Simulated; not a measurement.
# Al2O3 (R-3c): Ni_Al, q = +1, part 2 of 2

Aim: the structure, spin and electronic states of Ni_Al in Al2O3 (R-3c) with charge +1. The model is a cell of 80 host atoms with 1 Al taken out and 1 Ni put in.

Plane-wave PAW DFT, PBEsol; relaxation and single points of a defect supercell at fixed charge in a uniform background.

So far: The starting structure; Relaxing the atoms, PBEsol.

### 3. Single point

Level of this step: plane-wave PAW DFT, PBEsol; single point of a charged defect supercell on the structure relaxed with PBEsol; PAW set soft_1.

Defect states can disperse in a cell of this size, so the energy is taken again at a 2×2×2 shifted mesh, on the relaxed structure. This run also reports how far each state near the gap is spread.

The sampling is now a 2×2×2 shifted mesh.

File qp1.point/input.yaml:

```yaml
crystal:
  checkpoint: "../qp1.relax.run"
  host: checkpoint
total_charge: 1
basis:
  ecutwfc: 420
  xc_grid: 2
hamiltonian:
  xc: pbesol
  pseudopotentials: { kind: paw, paw: { folder: soft_1 }, xc_functional: pbe }
kpoints:
  mp_grid: { grid: [2, 2, 2], shift: [0.5, 0.5, 0.5] }
scf:
  occupations: { method: fermi_dirac, width: 0.01 }
  max_iter: 80
output:
  forces: true
  eigenvalues: true
  charged_corrections:
    epsilon: [3.29, 3.29, 3.26]
    static_epsilon: [9.66, 9.66, 11.75]
    defect_position: [0.426023, 0.426023, 0.426023]
  eigenstates: { localisation: true }
  populations: true
checkpoint:
  read: "../qp1.relax.run"
  write: "../qp1.point.run"
  compress: false
  write_wavefunctions: false
  write_every: 100000
```

Started as:

```sh
dft run input.yaml --threads 4 --pin off --max-ram 15073MiB --backend cpu --events-out ev --progress --plain --runs-dir out
```

Numbers of over 12 decimals in the logs are rounded to 6 here.

Log:

```text
[...]
Warning: at least one further symmetry operation maps every atom of the structure, as the run holds it, onto an atom to within 2.33e-5 (fractional), and is not used: no operation is sought that the atoms, as the run holds them, miss by more than 2.00e-5, [...]
crystal.checkpoint: the structure is that of <dir>, a `relax` run, at its step 5: its result, under pbesol at a charge of 1 e; 80 atoms read, 0 with a starting moment; crystal.structure_sha256 for this input is
[...]
Crystal: 80 atoms, lattice volume = 684.717 Å³
Basis set: ecut = 420 eV, 13355 PW (Γ), exchange–correlation on 144×144×144 points (8 copies of the dense FFT grid, shifted against one another)
Bands: 279, of which v1, the nominal top of the filled ones, is band 199 counted from 1 (198 counted from 0)
Symmetry: 1 space group operations
[...]
k-points: 4 of 8 (time reversal used)
[...]
Stability of the state it starts from, as read at its close in the unpolarized treatment: not read negative (Ritz values of 1 − χ₀K, real part plus size of imaginary part, from 1.1 to 1.6, by its mixing steps under no symmetry)
[...]
iter 1 solved again at ethr=3.67e-7 eV; its pass at ethr=3.10e-3 eV (dr2=1.46e-3 eV) is discarded
[...]
SCF iter   6: F=-49114.453873 eV  HF=-49114.453873 eV  |F-HF|=3.75e-9  |Δ(HF+E_count)|=   3.73e-8  Δρ=1.12e-6  dr2=1.03e-8  ethr=2.51e-11  ⟨swp⟩=10.2  Hψ=5433  notcnv=0
SCF 1 converged in 6 iterations: F = -49114.453873 eV  dr2 = 1.03e-8
[...]
SCF converged after 6 iterations
Free energy (F): -49114.453873 eV
[...]
Internal energy: -49114.453873 eV  (E = F + TS)
E sigma→0 (E₀):  -49114.453873 eV
Fermi energy:    8.360472 eV
[...]
--- Forces (eV/Å), atoms counted from 1 ---
  atom   1  Al     0.00039386     0.00108036    -0.00305069
  atom   2  Ni    -0.00011348     0.00067759    -0.01115511
  [... 15 atoms left out ...]
  atom  18  O      0.00729345     0.00805086     0.00448391
  [... 1 atom left out ...]
  atom  20  O      0.00507585     0.01758140     0.00641076
  [... 4 atoms left out ...]
  atom  25  O      0.00229050    -0.01122213     0.00308030
  atom  26  O      0.01365729    -0.01311530     0.00781219
  [... 20 atoms left out ...]
  atom  47  O     -0.01062041     0.00186573     0.00360471
  [... 1 atom left out ...]
  atom  49  O     -0.01731370    -0.00471640     0.00685736
  [... 3 atoms left out ...]
  atom  53  Al    -0.00136417     0.00572990     0.01972918
  [... 9 atoms left out ...]
  atom  63  Al    -0.00401727    -0.00362447     0.01897713
  [... 17 atoms left out ...]
  max |Σ_I F_I| component: 7.54e-6 eV/Å
[...]
F Makov-Payne    = n/a  (the rows are of the electrons' constant alone; dft place-levels tells what screens the charge)
[...]
--- Band table (eV) ---
[...]
[... further k-points left out ...]
--- Löwdin populations: 80 sites ---
  site symbol       q [e]
     0     Al      1.7577
     1     Ni     16.7113
  [... 15 atoms left out ...]
    17      O      6.6665
  [... 1 atom left out ...]
    19      O      6.6763
  [... 4 atoms left out ...]
    24      O      6.6664
    25      O      6.6762
  [... 20 atoms left out ...]
    46      O      6.6664
  [... 1 atom left out ...]
    48      O      6.6763
  [... 3 atoms left out ...]
    52     Al      1.7579
  [... 9 atoms left out ...]
    62     Al      1.7579
  [... 17 atoms left out ...]
  spilling = 0.007554 (of n_electrons = 398.000000)
```

It took 71 s on 4 threads of Arm Neoverse V1, shared host; peak memory 3.7 GiB; 4.5 min of CPU time.

Under PBEsol at a 2×2×2 shifted mesh the largest force component on this structure is 0.02 eV/Å.

States next to the filling edge at the first k-point, on the run's own zero (eigenstates.tsv). The participation number counts the atoms that a state is spread over, of 80; bands count from 0.

| spin | band | energy (eV) | occupation | participation | largest share on | share |
| --- | --- | --- | --- | --- | --- | --- |
| both | 193 | 7.387 | 2.00 | 31.6 | O67 | 0.06 |
| both | 194 | 7.443 | 2.00 | 30.2 | Ni2 | 0.09 |
| both | 195 | 7.463 | 2.00 | 15.8 | Ni2 | 0.18 |
| both | 196 | 7.487 | 2.00 | 21.2 | Ni2 | 0.15 |
| both | 197 | 7.557 | 2.00 | 49.6 | O55 | 0.03 |
| both | 198 | 7.575 | 2.00 | 45.2 | Ni2 | 0.05 |
| both | 199 | 9.165 | 0.00 | 3.8 | Ni2 | 0.48 |
| both | 200 | 9.186 | 0.00 | 3.9 | Ni2 | 0.47 |
| both | 201 | 13.980 | 0.00 | 79.4 | Al1 | 0.01 |
| both | 202 | 15.459 | 0.00 | 78.7 | O16 | 0.01 |
| both | 203 | 16.524 | 0.00 | 74.1 | Al1 | 0.02 |

Under PBEsol at the first k-point of a 2×2×2 shifted mesh, the highest filled state is spread over 45 of 80 atoms, and the lowest empty one, 1.59 eV above it, is spread over 4 of 80 atoms.

Löwdin populations of the atoms near the centre, and their excess over far atoms of the same element, which can also hold differences between inequivalent host sites (the log counts sites from 0):

| atom | distance from the centre (Å) | electrons | excess |
| --- | --- | --- | --- |
| Ni2 | 0.11 | 16.711 | - |
| O49 | 1.84 | 6.676 | -0.092 |
| O26 | 1.84 | 6.676 | -0.092 |
| O20 | 1.84 | 6.676 | -0.092 |
| O47 | 1.97 | 6.666 | -0.101 |
| O18 | 1.97 | 6.666 | -0.101 |
| O25 | 1.97 | 6.666 | -0.101 |
| Al1 | 2.73 | 1.758 | 0.019 |

### 4. Summary of results

* charge: +1
* total moment: none, the run has no spin polarisation
* energy gained in the first finished relaxation of this state as set up: 2.24 eV, from the randomly displaced start
* largest displacement from the ideal sites: 0.10 Å
* neighbours of Ni2: O 1.89, O 1.89, O 1.89, O 1.90, O 1.90, O 1.90 Å
* correction by place-levels, image charge and alignment (PBEsol): 0.32 eV
* move of Ni2 off its site: 0.10 Å
* highest filled state at the first k-point: spread over 45 of 80 atoms
* lowest empty state at the first k-point: 1.59 eV above it, spread over 4 of 80 atoms

In words: At charge +1 the cell relaxes by 2.24 eV from its start (a figure that depends in part on that start) in its first finished relaxation; after the last one (PBEsol) atoms stand up to 0.10 Å from the ideal sites; at the first k-point the highest filled state is spread over 45 of 80 atoms and the lowest empty one lies 1.59 eV above it. place-levels (PBEsol) holds charge +1 at 0 μB (lowest), 2 μB (1.22 eV over the lowest) and 4 μB (2.03 eV over the lowest), and puts (+1/0) at 1.36 eV above the valence top, with a gap of 6.04 eV. The energy fell by 2.244 eV from the randomly displaced start; against the sites as typed, Ni2 ends farthest off, by 0.10 Å, once the mean shift is taken out. Against a neutral run at the same places, place-levels reads the difference in charge as narrow (1.31 Å where it is widest against the cell, wide from 1.36 Å); the carrier so read can be that of either run. What this leaves open: PBEsol makes the gap too small and tends to spread out bound carriers.

[Logs are printed without paths, hosts, clocks, repeated set-up lines and the standing remarks that a program may print on its own settings, such as how far it seeks lower states.]

[Hosts, paths, dates, database ids (printed as entryN), source tags and the programs' standing remarks are cut or masked in the printed files.]

[A defect's name tells the site on which it was built; relaxed atoms can leave that site.]

[For some hosts the program warned that the k-mesh of the response run may be too coarse for force constants and the static dielectric constant; such warnings are not shown here.]
